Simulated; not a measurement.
## Charge state +3 of Si_i (8-fold void) in SiO2 (P3_221)

Aim: the structure, spin and electronic states of Si_i (8-fold void) in SiO2 (P3_221) with charge +3. The model is a cell of 72 host atoms with 1 Si put in.

Calculated with an electronic-structure code; plane-wave PAW DFT, PBEsol; relaxation and single points of a defect supercell at fixed charge in a uniform background.

## 1. Set-up

The cell holds 73 atoms: 25 Si and 48 O. Its edges and angles: a = 9.896 Å, b = 9.896 Å, c = 10.882 Å, α = 90.0°, β = 90.0°, γ = 120.0°. It derives from SiO2 (space group P3_221). Nearest the centre at fractional (1.000, 0.174, 0.417): Si73 at 0.00 Å, O53 at 2.28 Å, O4 at 2.28 Å, O59 at 2.28 Å, O7 at 2.28 Å, O15 at 2.39 Å, O45 at 2.39 Å, Si11 at 2.48 Å. The cell carries charge +3.

The host's dielectric constants go in as inputs: (2.49, 2.49, 2.52) for the electrons alone, (4.62, 4.62, 4.85) with the ions, from a response run on this crystal (DFPT, PBEsol) at that run's own cell.

The cell's shortest repeat is 9.9 Å.

Spin is on, and the cell's moment is fixed at 1 μB.

## 2. Geometry, PBEsol

Random displacements of about 0.05 Å break the site symmetry at the start, so that the relaxation can reach a distorted minimum if there is one. Forces are taken at one point at (¼, ¼, ¼). The cell holds 3 electrons fewer than the neutral one, with a uniform background that keeps it neutral on the whole. The electron count is odd, so at least one spin is unpaired; this run locks the moment at 1 μB.

qp3_M1.relax/input.yaml

```yaml
crystal:
  lattice:
    - [9.89597334, 0.0, 0.0]
    - [-4.94798667, 8.57016431, 0.0]
    - [0.0, 0.0, 10.88247842]
  atoms:
    - { symbol: Si, position: [0.0, 0.23518716, 0.16666667] }
    - { symbol: Si, position: [0.26481284, 0.26481284, 0.0] }
    - { symbol: Si, position: [0.23518716, 0.0, 0.33333333] }
    - { symbol: O, position: [0.0728039, 0.36653248, 0.27390324] }
    - { symbol: O, position: [0.29372858, 0.4271961, 0.44056991] }
    - { symbol: O, position: [0.13346752, 0.20627142, 0.10723658] }
    - { symbol: O, position: [0.20627142, 0.13346752, 0.39276342] }
    - { symbol: O, position: [0.4271961, 0.29372858, 0.05943009] }
    - { symbol: O, position: [0.36653248, 0.0728039, 0.22609676] }
    - { symbol: Si, position: [0.0, 0.23518716, 0.66666667] }
    - { symbol: Si, position: [0.26481284, 0.26481284, 0.5] }
    - { symbol: Si, position: [0.23518716, 0.0, 0.83333333] }
    - { symbol: O, position: [0.0728039, 0.36653248, 0.77390324] }
    - { symbol: O, position: [0.29372858, 0.4271961, 0.94056991] }
    - { symbol: O, position: [0.13346752, 0.20627142, 0.60723658] }
    - { symbol: O, position: [0.20627142, 0.13346752, 0.89276342] }
    - { symbol: O, position: [0.4271961, 0.29372858, 0.55943009] }
    - { symbol: O, position: [0.36653248, 0.0728039, 0.72609676] }
    - { symbol: Si, position: [0.0, 0.73518716, 0.16666667] }
    - { symbol: Si, position: [0.26481284, 0.76481284, 0.0] }
    - { symbol: Si, position: [0.23518716, 0.5, 0.33333333] }
    - { symbol: O, position: [0.0728039, 0.86653248, 0.27390324] }
    - { symbol: O, position: [0.29372858, 0.9271961, 0.44056991] }
    - { symbol: O, position: [0.13346752, 0.70627142, 0.10723658] }
    - { symbol: O, position: [0.20627142, 0.63346752, 0.39276342] }
    - { symbol: O, position: [0.4271961, 0.79372858, 0.05943009] }
    - { symbol: O, position: [0.36653248, 0.5728039, 0.22609676] }
    - { symbol: Si, position: [0.0, 0.73518716, 0.66666667] }
    - { symbol: Si, position: [0.26481284, 0.76481284, 0.5] }
    - { symbol: Si, position: [0.23518716, 0.5, 0.83333333] }
    - { symbol: O, position: [0.0728039, 0.86653248, 0.77390324] }
    - { symbol: O, position: [0.29372858, 0.9271961, 0.94056991] }
    - { symbol: O, position: [0.13346752, 0.70627142, 0.60723658] }
    - { symbol: O, position: [0.20627142, 0.63346752, 0.89276342] }
    - { symbol: O, position: [0.4271961, 0.79372858, 0.55943009] }
    - { symbol: O, position: [0.36653248, 0.5728039, 0.72609676] }
    - { symbol: Si, position: [0.5, 0.23518716, 0.16666667] }
    - { symbol: Si, position: [0.76481284, 0.26481284, 0.0] }
    - { symbol: Si, position: [0.73518716, 0.0, 0.33333333] }
    - { symbol: O, position: [0.5728039, 0.36653248, 0.27390324] }
    - { symbol: O, position: [0.79372858, 0.4271961, 0.44056991] }
    - { symbol: O, position: [0.63346752, 0.20627142, 0.10723658] }
    - { symbol: O, position: [0.70627142, 0.13346752, 0.39276342] }
    - { symbol: O, position: [0.9271961, 0.29372858, 0.05943009] }
    - { symbol: O, position: [0.86653248, 0.0728039, 0.22609676] }
    - { symbol: Si, position: [0.5, 0.23518716, 0.66666667] }
    - { symbol: Si, position: [0.76481284, 0.26481284, 0.5] }
    - { symbol: Si, position: [0.73518716, 0.0, 0.83333333] }
    - { symbol: O, position: [0.5728039, 0.36653248, 0.77390324] }
    - { symbol: O, position: [0.79372858, 0.4271961, 0.94056991] }
    - { symbol: O, position: [0.63346752, 0.20627142, 0.60723658] }
    - { symbol: O, position: [0.70627142, 0.13346752, 0.89276342] }
    - { symbol: O, position: [0.9271961, 0.29372858, 0.55943009] }
    - { symbol: O, position: [0.86653248, 0.0728039, 0.72609676] }
    - { symbol: Si, position: [0.5, 0.73518716, 0.16666667] }
    - { symbol: Si, position: [0.76481284, 0.76481284, 0.0] }
    - { symbol: Si, position: [0.73518716, 0.5, 0.33333333] }
    - { symbol: O, position: [0.5728039, 0.86653248, 0.27390324] }
    - { symbol: O, position: [0.79372858, 0.9271961, 0.44056991] }
    - { symbol: O, position: [0.63346752, 0.70627142, 0.10723658] }
    - { symbol: O, position: [0.70627142, 0.63346752, 0.39276342] }
    - { symbol: O, position: [0.9271961, 0.79372858, 0.05943009] }
    - { symbol: O, position: [0.86653248, 0.5728039, 0.22609676] }
    - { symbol: Si, position: [0.5, 0.73518716, 0.66666667] }
    - { symbol: Si, position: [0.76481284, 0.76481284, 0.5] }
    - { symbol: Si, position: [0.73518716, 0.5, 0.83333333] }
    - { symbol: O, position: [0.5728039, 0.86653248, 0.77390324] }
    - { symbol: O, position: [0.79372858, 0.9271961, 0.94056991] }
    - { symbol: O, position: [0.63346752, 0.70627142, 0.60723658] }
    - { symbol: O, position: [0.70627142, 0.63346752, 0.89276342] }
    - { symbol: O, position: [0.9271961, 0.79372858, 0.55943009] }
    - { symbol: O, position: [0.86653248, 0.5728039, 0.72609676] }
    - { symbol: Si, position: [1.0, 0.173757, 0.416667] }
  host:
    repeats: [2, 2, 2]
    atoms:
      - { symbol: Si, position: [0.0, 0.47037431, 0.33333333] }
      - { symbol: Si, position: [0.52962569, 0.52962569, 0.0] }
      # ... 7 more atoms of the perfect host
total_charge: 3
basis:
  ecutwfc: 420
  xc_grid: 2
hamiltonian:
  xc: pbesol
kpoints:
  mp_grid: { grid: [1, 1, 1], shift: [0.25, 0.25, 0.25] }
magnetization:
  spin_polarized: true
  initial_magnetization: 1
  spin_locking: { lock_magnetization: hard }
scf:
  occupations: { method: fixed }
  max_iter: 100
output:
  forces: true
  charged_corrections:
    epsilon: [2.49, 2.49, 2.52]
    static_epsilon: [4.62, 4.62, 4.85]
    defect_position: [1.0, 0.173757, 0.416667]
relax:
  f_tol: 0.02
  max_steps: 80
  random_displacement: { amplitude: 0.05, seed: 2110 }
checkpoint:
  write: "../qp3_M1.relax.run"
  compress: false
  write_wavefunctions: true
  write_every: 100000
```

Started as:

```bash
$ dft run input.yaml --threads 8 --pin off --max-ram 22609MiB --backend cpu --events-out ev --progress --plain --runs-dir out
```

Numbers of over 12 decimals in the logs are rounded to 6 here.

What it wrote:

```text
[... repeated set-up lines and file paths are left out, and long positions are rounded to six places ...]
Engine: dft, aarch64-unknown-linux-gnu
Pseudopotentials: kind: paw
Pseudopotential: Si, paw, valence charge 4, recommended cutoff 420 eV (normal), Si.paw
Pseudopotential: O, paw, valence charge 6, recommended cutoff 420 eV (normal), O.paw
Functional definition: PBEsol
  exchange = pbesol_x
  correlation = pbesol_c
Crystal: 73 atoms, lattice volume = 922.944 Å³
Basis set: ecut = 420 eV, 18049 PW (Γ), exchange–correlation on 144×144×150 points (8 copies of the dense FFT grid, shifted against one another)
Bands: 266, of which v1, the nominal top of the filled ones, is band 193 counted from 1 (192 counted from 0)
Symmetry: 1 space group operations
k-points: 1
Non-local potential: Si, projectors of the file, l = 0: 2, l = 1: 2, l = 2: 2
Non-local potential: O, projectors of the file, l = 0: 2, l = 1: 2, l = 2: 1
PAW form: soft (Blöchl's): semilocal exchange-correlation on the pseudo side does not see the compensation charge
PAW frozen core: Si, regenerated for the run's functional, and the local potential with it (the file was generated under x = pbe(κ = 0.804, μ = 0.219515), c = pbe(β = 0.066725))
PAW frozen core: O, regenerated for the run's functional, and the local potential with it (the file was generated under x = pbe(κ = 0.804, μ = 0.219515), c = pbe(β = 0.066725))
PAW one-centre angular grid: Si, 110 points (default); XC on 64 Gauss nodes
PAW one-centre angular grid: O, 110 points (default); XC on 64 Gauss nodes
Initial density: superposition of atomic densities (chi_scale 0.1, normalization cell, long waves kept (reshape's long-wave potential 0.32 eV rms))
Starting moments: Σ|m| = 1 μB on 73 of 73 sites
Initial wavefunctions: pseudopotential atomic-orbital guess
Functional: x = pbesol(κ = 0.804, μ = 0.123457), c = pbesol(β = 0.046)
SCF iter   1: F=—  HF=-42591.484078 eV  |F-HF|=—  |Δ(HF+E_count)|=         —  Δρ=6.72e-2 (↑6.64e-2 ↓6.72e-2)  dr2=1.56e2  dr2_m=1.24e-1  M=1.000 μB ∫|m|=1.040 μB  β_m=0.30  ethr=3.10e-3  ⟨swp⟩=4.0  Hψ=1734  notcnv=0  defer=140
preconditioner: auto → Resta (q_TF=auto, 2.358 Å⁻¹)  ε∞=2.8  [insulator: Δε(μ)=1.271 eV  Ē_g=17.755 eV  n_scr=212 (ndim 8)  ℏωp=24.0 eV  f_vac=0.005  ε∞_Penn≈2.8]
spin=Collinear: Resta preconditioning applied to the charge; magnetization (m = ρ↑ − ρ↓) channel mixes plain (no charge-response kernel on spin).
SCF iter   2: F=—  HF=-42553.467371 eV  |F-HF|=—  |Δ(HF+E_count)|=    3.80e1  Δρ=3.14e-2 (↑2.98e-2 ↓3.14e-2)  dr2=3.17e1  dr2_m=3.14e-1  M=1.000 μB ∫|m|=1.049 μB  β_m=0.40  ethr=3.10e-3  ⟨swp⟩=3.0  Hψ=946  notcnv=0  defer=142
SCF iter   3: F=—  HF=-42546.847846 eV  |F-HF|=—  |Δ(HF+E_count)|=    6.62e0  Δρ=1.98e-2 (↑1.45e-2 ↓1.98e-2)  dr2=7.18e0  dr2_m=2.70e-1  M=1.000 μB ∫|m|=1.130 μB  β_m=0.44  ethr=3.10e-3  ⟨swp⟩=3.0  Hψ=816  notcnv=0  defer=142
SCF iter   4: F=—  HF=-42545.963867 eV  |F-HF|=—  |Δ(HF+E_count)|=   8.84e-1  Δρ=1.17e-2 (↑8.53e-3 ↓1.17e-2)  dr2=2.65e0  dr2_m=1.20e-1  M=1.000 μB ∫|m|=1.104 μB  β_m=0.52  ethr=1.86e-3  ⟨swp⟩=2.0  Hψ=773  notcnv=0  defer=141
SCF iter   5: F=—  HF=-42545.957364 eV  |F-HF|=—  |Δ(HF+E_count)|=   6.50e-3  Δρ=8.81e-3 (↑4.78e-3 ↓8.81e-3)  dr2=1.55e0  dr2_m=7.19e-2  M=1.000 μB ∫|m|=1.112 μB  β_m=0.47  ethr=6.90e-4  ⟨swp⟩=2.0  Hψ=768  notcnv=0  defer=143
SCF iter   6: F=—  HF=-42545.885865 eV  |F-HF|=—  |Δ(HF+E_count)|=   7.15e-2  Δρ=9.79e-3 (↑1.43e-3 ↓9.79e-3)  dr2=1.52e0  dr2_m=1.77e-1  M=1.000 μB ∫|m|=1.149 μB  β_m=0.54  ethr=4.03e-4  ⟨swp⟩=2.5  Hψ=688  notcnv=0  defer=140
SCF iter   7: F=—  HF=-42545.871231 eV  |F-HF|=—  |Δ(HF+E_count)|=   1.46e-2  Δρ=7.52e-3 (↑1.05e-3 ↓7.52e-3)  dr2=9.44e-1  dr2_m=1.08e-1  M=1.000 μB ∫|m|=1.132 μB  β_m=0.43  ethr=3.94e-4  ⟨swp⟩=2.5  Hψ=568  notcnv=0  defer=140
SCF iter   8: F=—  HF=-42545.849718 eV  |F-HF|=—  |Δ(HF+E_count)|=   2.15e-2  Δρ=6.87e-3 (↑7.66e-4 ↓6.87e-3)  dr2=7.17e-1  dr2_m=9.55e-2  M=1.000 μB ∫|m|=1.132 μB  β_m=0.34  ethr=2.45e-4  ⟨swp⟩=1.0  Hψ=393  notcnv=0  defer=140
SCF iter   9: F=—  HF=-42545.831719 eV  |F-HF|=—  |Δ(HF+E_count)|=   1.80e-2  Δρ=5.68e-3 (↑7.00e-4 ↓5.68e-3)  dr2=5.00e-1  dr2_m=6.46e-2  M=1.000 μB ∫|m|=1.120 μB  β_m=0.30  ethr=1.86e-4  ⟨swp⟩=1.0  Hψ=470  notcnv=0  defer=139
SCF iter  10: F=—  HF=-42545.824562 eV  |F-HF|=—  |Δ(HF+E_count)|=   7.16e-3  Δρ=3.35e-3 (↑5.35e-4 ↓3.35e-3)  dr2=1.72e-1  dr2_m=2.32e-2  M=1.000 μB ∫|m|=1.113 μB  β_m=0.36  ethr=1.30e-4  ⟨swp⟩=1.0  Hψ=393  notcnv=0  defer=139
SCF iter  11: F=—  HF=-42545.822668 eV  |F-HF|=—  |Δ(HF+E_count)|=   1.89e-3  Δρ=3.07e-3 (↑4.16e-4 ↓3.07e-3)  dr2=1.41e-1  dr2_m=2.02e-2  M=1.000 μB ∫|m|=1.109 μB  β_m=0.43  ethr=4.47e-5  ⟨swp⟩=1.0  Hψ=393  notcnv=0  defer=140
SCF iter  12: F=—  HF=-42545.828365 eV  |F-HF|=—  |Δ(HF+E_count)|=   5.70e-3  Δρ=2.59e-3 (↑3.51e-4 ↓2.59e-3)  dr2=9.92e-2  dr2_m=1.32e-2  M=1.000 μB ∫|m|=1.105 μB  β_m=0.34  ethr=3.65e-5  ⟨swp⟩=1.5  Hψ=394  notcnv=0  defer=140
SCF iter  13: F=—  HF=-42545.827208 eV  |F-HF|=—  |Δ(HF+E_count)|=   1.16e-3  Δρ=2.86e-3 (↑1.66e-4 ↓2.86e-3)  dr2=1.24e-1  dr2_m=1.70e-2  M=1.000 μB ∫|m|=1.104 μB  β_m=0.59  ethr=2.58e-5  ⟨swp⟩=1.0  Hψ=471  notcnv=0  defer=140
[...]
relax step  14: F+E_penalty+E_count = -42551.51842754 eV  Δ(F+E_penalty+E_count) = -1.211e-3 eV  max|allowed force component| = 1.210e-1 eV/Å  Δτ_max = 0.0771 Å  (6 SCF iters, dr2 threshold 1.47e-5 eV, accepted)
relax step  15: F+E_penalty+E_count = -42551.11158006 eV  Δ(F+E_penalty+E_count) = +4.068e-1 eV  max|allowed force component| = 1.995e0 eV/Å  Δτ_max = 0.2000 Å  (7 SCF iters, dr2 threshold 1.18e-5 eV, rejected (line search))
relax step  16: F+E_penalty+E_count = -42551.52160509 eV  Δ(F+E_penalty+E_count) = -3.178e-3 eV  max|allowed force component| = 5.523e-2 eV/Å  Δτ_max = 0.0198 Å  (10 SCF iters, accepted)
relax step  17: F+E_penalty+E_count = -42551.52197177 eV  Δ(F+E_penalty+E_count) = -3.667e-4 eV  max|allowed force component| = 1.741e-2 eV/Å  Δτ_max = 0.0058 Å  (5 SCF iters, dr2 threshold 6.36e-7 eV, accepted)
relax step  18: F+E_penalty+E_count = -42551.52197195 eV  Δ(F+E_penalty+E_count) = -1.855e-7 eV  max|allowed force component| = 1.747e-2 eV/Å  Δτ_max = 0.0000 Å  (3 SCF iters, accepted)
[...]
relax step  19: F+E_penalty+E_count = -42551.52196792 eV  Δ(F+E_penalty+E_count) = +4.032e-6 eV  max|allowed force component| = 1.789e-2 eV/Å  Δτ_max = 0.0183 Å  (7 SCF iters, accepted)
NSCF: frozen V_eff on 1 k-points
the band table was solved once a step of the walk had ended and its energy, with any forces and stress, was formed, with the checks that follow a solve (2825 applications of the Hamiltonian). They found nothing against the state; [...]
SCF converged after 7 iterations
Stability checked in part: among states of this total moment the steps that led to this state did not find it unstable. No probe was made; neither looks for a lower state of another moment (fixed_total_moment; see scf.lower_state_search)
Magnetization: 1.0000 μB (193.0000 up, 192.0000 down)
Absolute magnetization: 1.0457 μB (∫|ρ↑−ρ↓|, with the PAW one-centre terms)
Spin contamination: 0.0019 ħ² per cell (⟨S²⟩ above its minimum at these occupations)
Per-site moments (μB) at R_I (Å): [(0.000150388, 0.659121), (-1.148970745227589e-5, 0.667086), (0.00103392, 0.655214), [... 70 left out ...]
Free energy (F): -42551.521968 eV
Harris-Foulkes:  -42551.521968 eV  (|F-HF|=1.27e-8)
Internal energy: -42551.521968 eV  (E = F + TS)
E sigma→0 (E₀):  -42551.521968 eV
Fermi energy:    4.108156 (↑ 4.108156, ↓ 2.699336) eV
--- Per-component energies (eV) ---
  E_band       = -1674.678045
  E_kinetic    = 9615.212892
  E_local      = -23612.176639  (includes V_loc(G=0)·N_el)
  E_nonlocal   = 2917.670368
  E_hartree    = 8447.080104
  E_xc         = -4863.243872
  E_vxc        = -5658.070853  (∫ρ·V_xc dr)
  E_paw        = -19833.522610  (= ΣΔE_a)
  E_vpaw       = -1831.594425  (= ΣTr[D̂ρ^β])
  E_aug_tail   = 0.123517  (compensation charges beyond the density's cutoff)
  E_ewald      = -15225.148564
  E_core_change = 2.482836  (= ΣΔE_core)
  E_smearing   = -0.000000  (= −TS)
  E_closure    = -0.000000  (closes the sum)
  E_deformation_potential = 35.902935  (in the stress; not in F)
  Σ components = -42551.521968   (vs F -42551.521968, Δ=0.00e0)
--- Forces (eV/Å), atoms counted from 1 ---
  atom   1  Si    -0.00745165     0.00917865    -0.00800135
  atom   2  Si    -0.00424598     0.00263205    -0.00901135
  [... 1 atom left out ...]
  atom   4  O      0.00430379    -0.00185807    -0.00267642
  atom   5  O      0.00493935     0.00101413     0.00432377
  [... 1 atom left out ...]
  atom   7  O      0.00299121    -0.00141154     0.00414621
  [... 3 atoms left out ...]
  atom  11  Si    -0.01312213    -0.00494743    -0.00737150
  [... 3 atoms left out ...]
  atom  15  O      0.00597656    -0.00242898    -0.00424934
  [... 23 atoms left out ...]
  atom  39  Si    -0.00385085    -0.00513112     0.00502174
  [... 5 atoms left out ...]
  atom  45  O      0.00229061     0.00276386    -0.00320637
  [... 7 atoms left out ...]
  atom  53  O     -0.01150495     0.00691057    -0.01641080
  [... 5 atoms left out ...]
  atom  59  O      0.00178187     0.00085977    -0.00183417
  [... 13 atoms left out ...]
  atom  73  Si     0.00438406     0.00451510     0.01111941
  max |Σ_I F_I| component: 2.29e-5 eV/Å
--- Charged-cell corrections in eV (Makov–Payne, q = +3.000 e, ε = [4.620, 4.620, 4.850]) ---
  F (periodic)     = -42551.521968  (uncorrected; the corrections below are reported, never added to it)
  E_corr1          = +4.026210  (monopole, q²α_M/2ε̄L, of the cell on which ε is isotropic)
  F Makov-Payne    = -42547.495758  (F + E_corr1; no measured alignment; for a localised charge, not one spread in a band: unchecked)
  no potential alignment in this run, which stands beside a crystal: run the host's input off dft write-host-input, and read the two finished runs by dft place-levels (neither reads a slab, a wire or a sheet, whose cell leaves a vacuum)
--- Band table (eV) ---
  k-point 0 ↑: bands = ["-18.5275", "-17.6821", "-17.1900", "-16.6422", [... 258 left out ...] "14.0531", "14.1133", "14.1714", "14.2059"]
  k-point 0 ↓: bands = ["-18.4473", "-17.5910", "-17.1193", "-16.6110", [... 258 left out ...] "14.0781", "14.1272", "14.1896", "14.2205"]
--- Relaxed structure (19 steps of the walk, 18 accepted, 0 SCFs on fresh bases) ---
  F+E_penalty+E_count = -42551.52196792 eV   max|allowed force component| = 1.789e-2 eV/Å
  atoms:
    - { symbol: Si, position: [0.000720, 0.244064, 0.160887] }
    - { symbol: Si, position: [0.262214, 0.267993, -0.005286] }
    [... 1 atom left out ...]
    - { symbol: O, position: [0.073830, 0.357883, 0.282186] }
    - { symbol: O, position: [0.303615, 0.427758, 0.439048] }
    [... 1 atom left out ...]
    - { symbol: O, position: [0.179861, 0.119476, 0.399278] }
    [... 3 atoms left out ...]
    - { symbol: Si, position: [0.283085, 0.273648, 0.500656] }
    [... 3 atoms left out ...]
    - { symbol: O, position: [0.105449, 0.187991, 0.579753] }
    [... 23 atoms left out ...]
    - { symbol: Si, position: [0.722206, -0.002987, 0.319748] }
    [... 5 atoms left out ...]
    - { symbol: O, position: [0.863359, 0.078132, 0.222228] }
    [... 7 atoms left out ...]
    - { symbol: O, position: [0.911575, 0.259265, 0.544081] }
    [... 5 atoms left out ...]
    - { symbol: O, position: [0.828198, 0.947229, 0.433382] }
    [... 13 atoms left out ...]
    - { symbol: Si, position: [1.001475, 0.123085, 0.435400] }
```

Wall time 5.9 min (8 threads of Arm Neoverse V2, shared host); peak memory 2.8 GiB.

Step by step:

| step | energy less that of the first step (eV) | largest force component (eV/Å) |
| --- | --- | --- |
| 1 | 0.0000 | 5.9559 |
| 2 | -2.1035 | 3.8219 |
| 3 | -4.2765 | 2.1137 |
| 4 | -5.1655 | 0.5390 |
| 5 | -5.2634 | 0.4002 |
| 6 | -5.5101 | 0.4970 |
| 7 | -5.5647 | 0.2706 |
| 8 | -5.6186 | 0.3938 |
| 9 | -5.6721 | 0.1464 |
| 10 | -5.6829 | 0.1572 |
| 11 | -5.6859 | 0.1104 |
| 12 | -5.6873 | 0.1503 |
| 13 | -5.6919 | 0.1349 |
| 14 | -5.6931 | 0.1210 |
| 15 | -5.2863 | 1.9950 |
| 16 | -5.6963 | 0.0552 |
| 17 | -5.6967 | 0.0174 |
| 18 | -5.6967 | 0.0175 |
| 19 | -5.6966 | 0.0179 |

Relaxation step 15 was tried and not accepted.

The atoms that moved most (Å, from the sites as typed, ahead of the random displacement, the mean shift of all atoms taken out):

```
atom      dx      dy      dz  length
Si73   0.268  -0.441   0.209   0.557
 O15  -0.184  -0.163  -0.294   0.383
 O53   0.018  -0.302  -0.162   0.343
 O59   0.245   0.165  -0.073   0.304
 O13   0.048   0.179  -0.231   0.296
 O58   0.130  -0.221   0.050   0.261
  O7  -0.190  -0.126   0.076   0.240
 O69  -0.018   0.226  -0.046   0.232
```

The largest force component ends at 0.0179 eV/Å, within the tolerance of 0.02 eV/Å. The energy fell by 5.70 eV, counted from the randomly displaced start.

Neighbours of Si73 at the end:

```csv
atom,distance (Å)
O59,1.728
O15,1.811
O7,1.826
O53,2.282
Si11,2.518
O45,2.615
O4,2.651
Si39,2.707
```

Among the atoms that came to bonding distance: O15–Si73 1.81 Å (from 2.39); O59–Si73 1.73 Å (from 2.28).

(Continued in part 2 of 2.)

[Logs are printed without paths, hosts, clocks, repeated set-up lines and the standing remarks that a program may print on its own settings, such as how far it seeks lower states.]

[Hosts, paths, dates, database ids (printed as entryN), source tags and the programs' standing remarks are cut or masked in the printed files.]

[A defect's name tells the site on which it was built; relaxed atoms can leave that site.]

[For some hosts the program warned that the k-mesh of the response run may be too coarse for force constants and the static dielectric constant; such warnings are not shown here.]
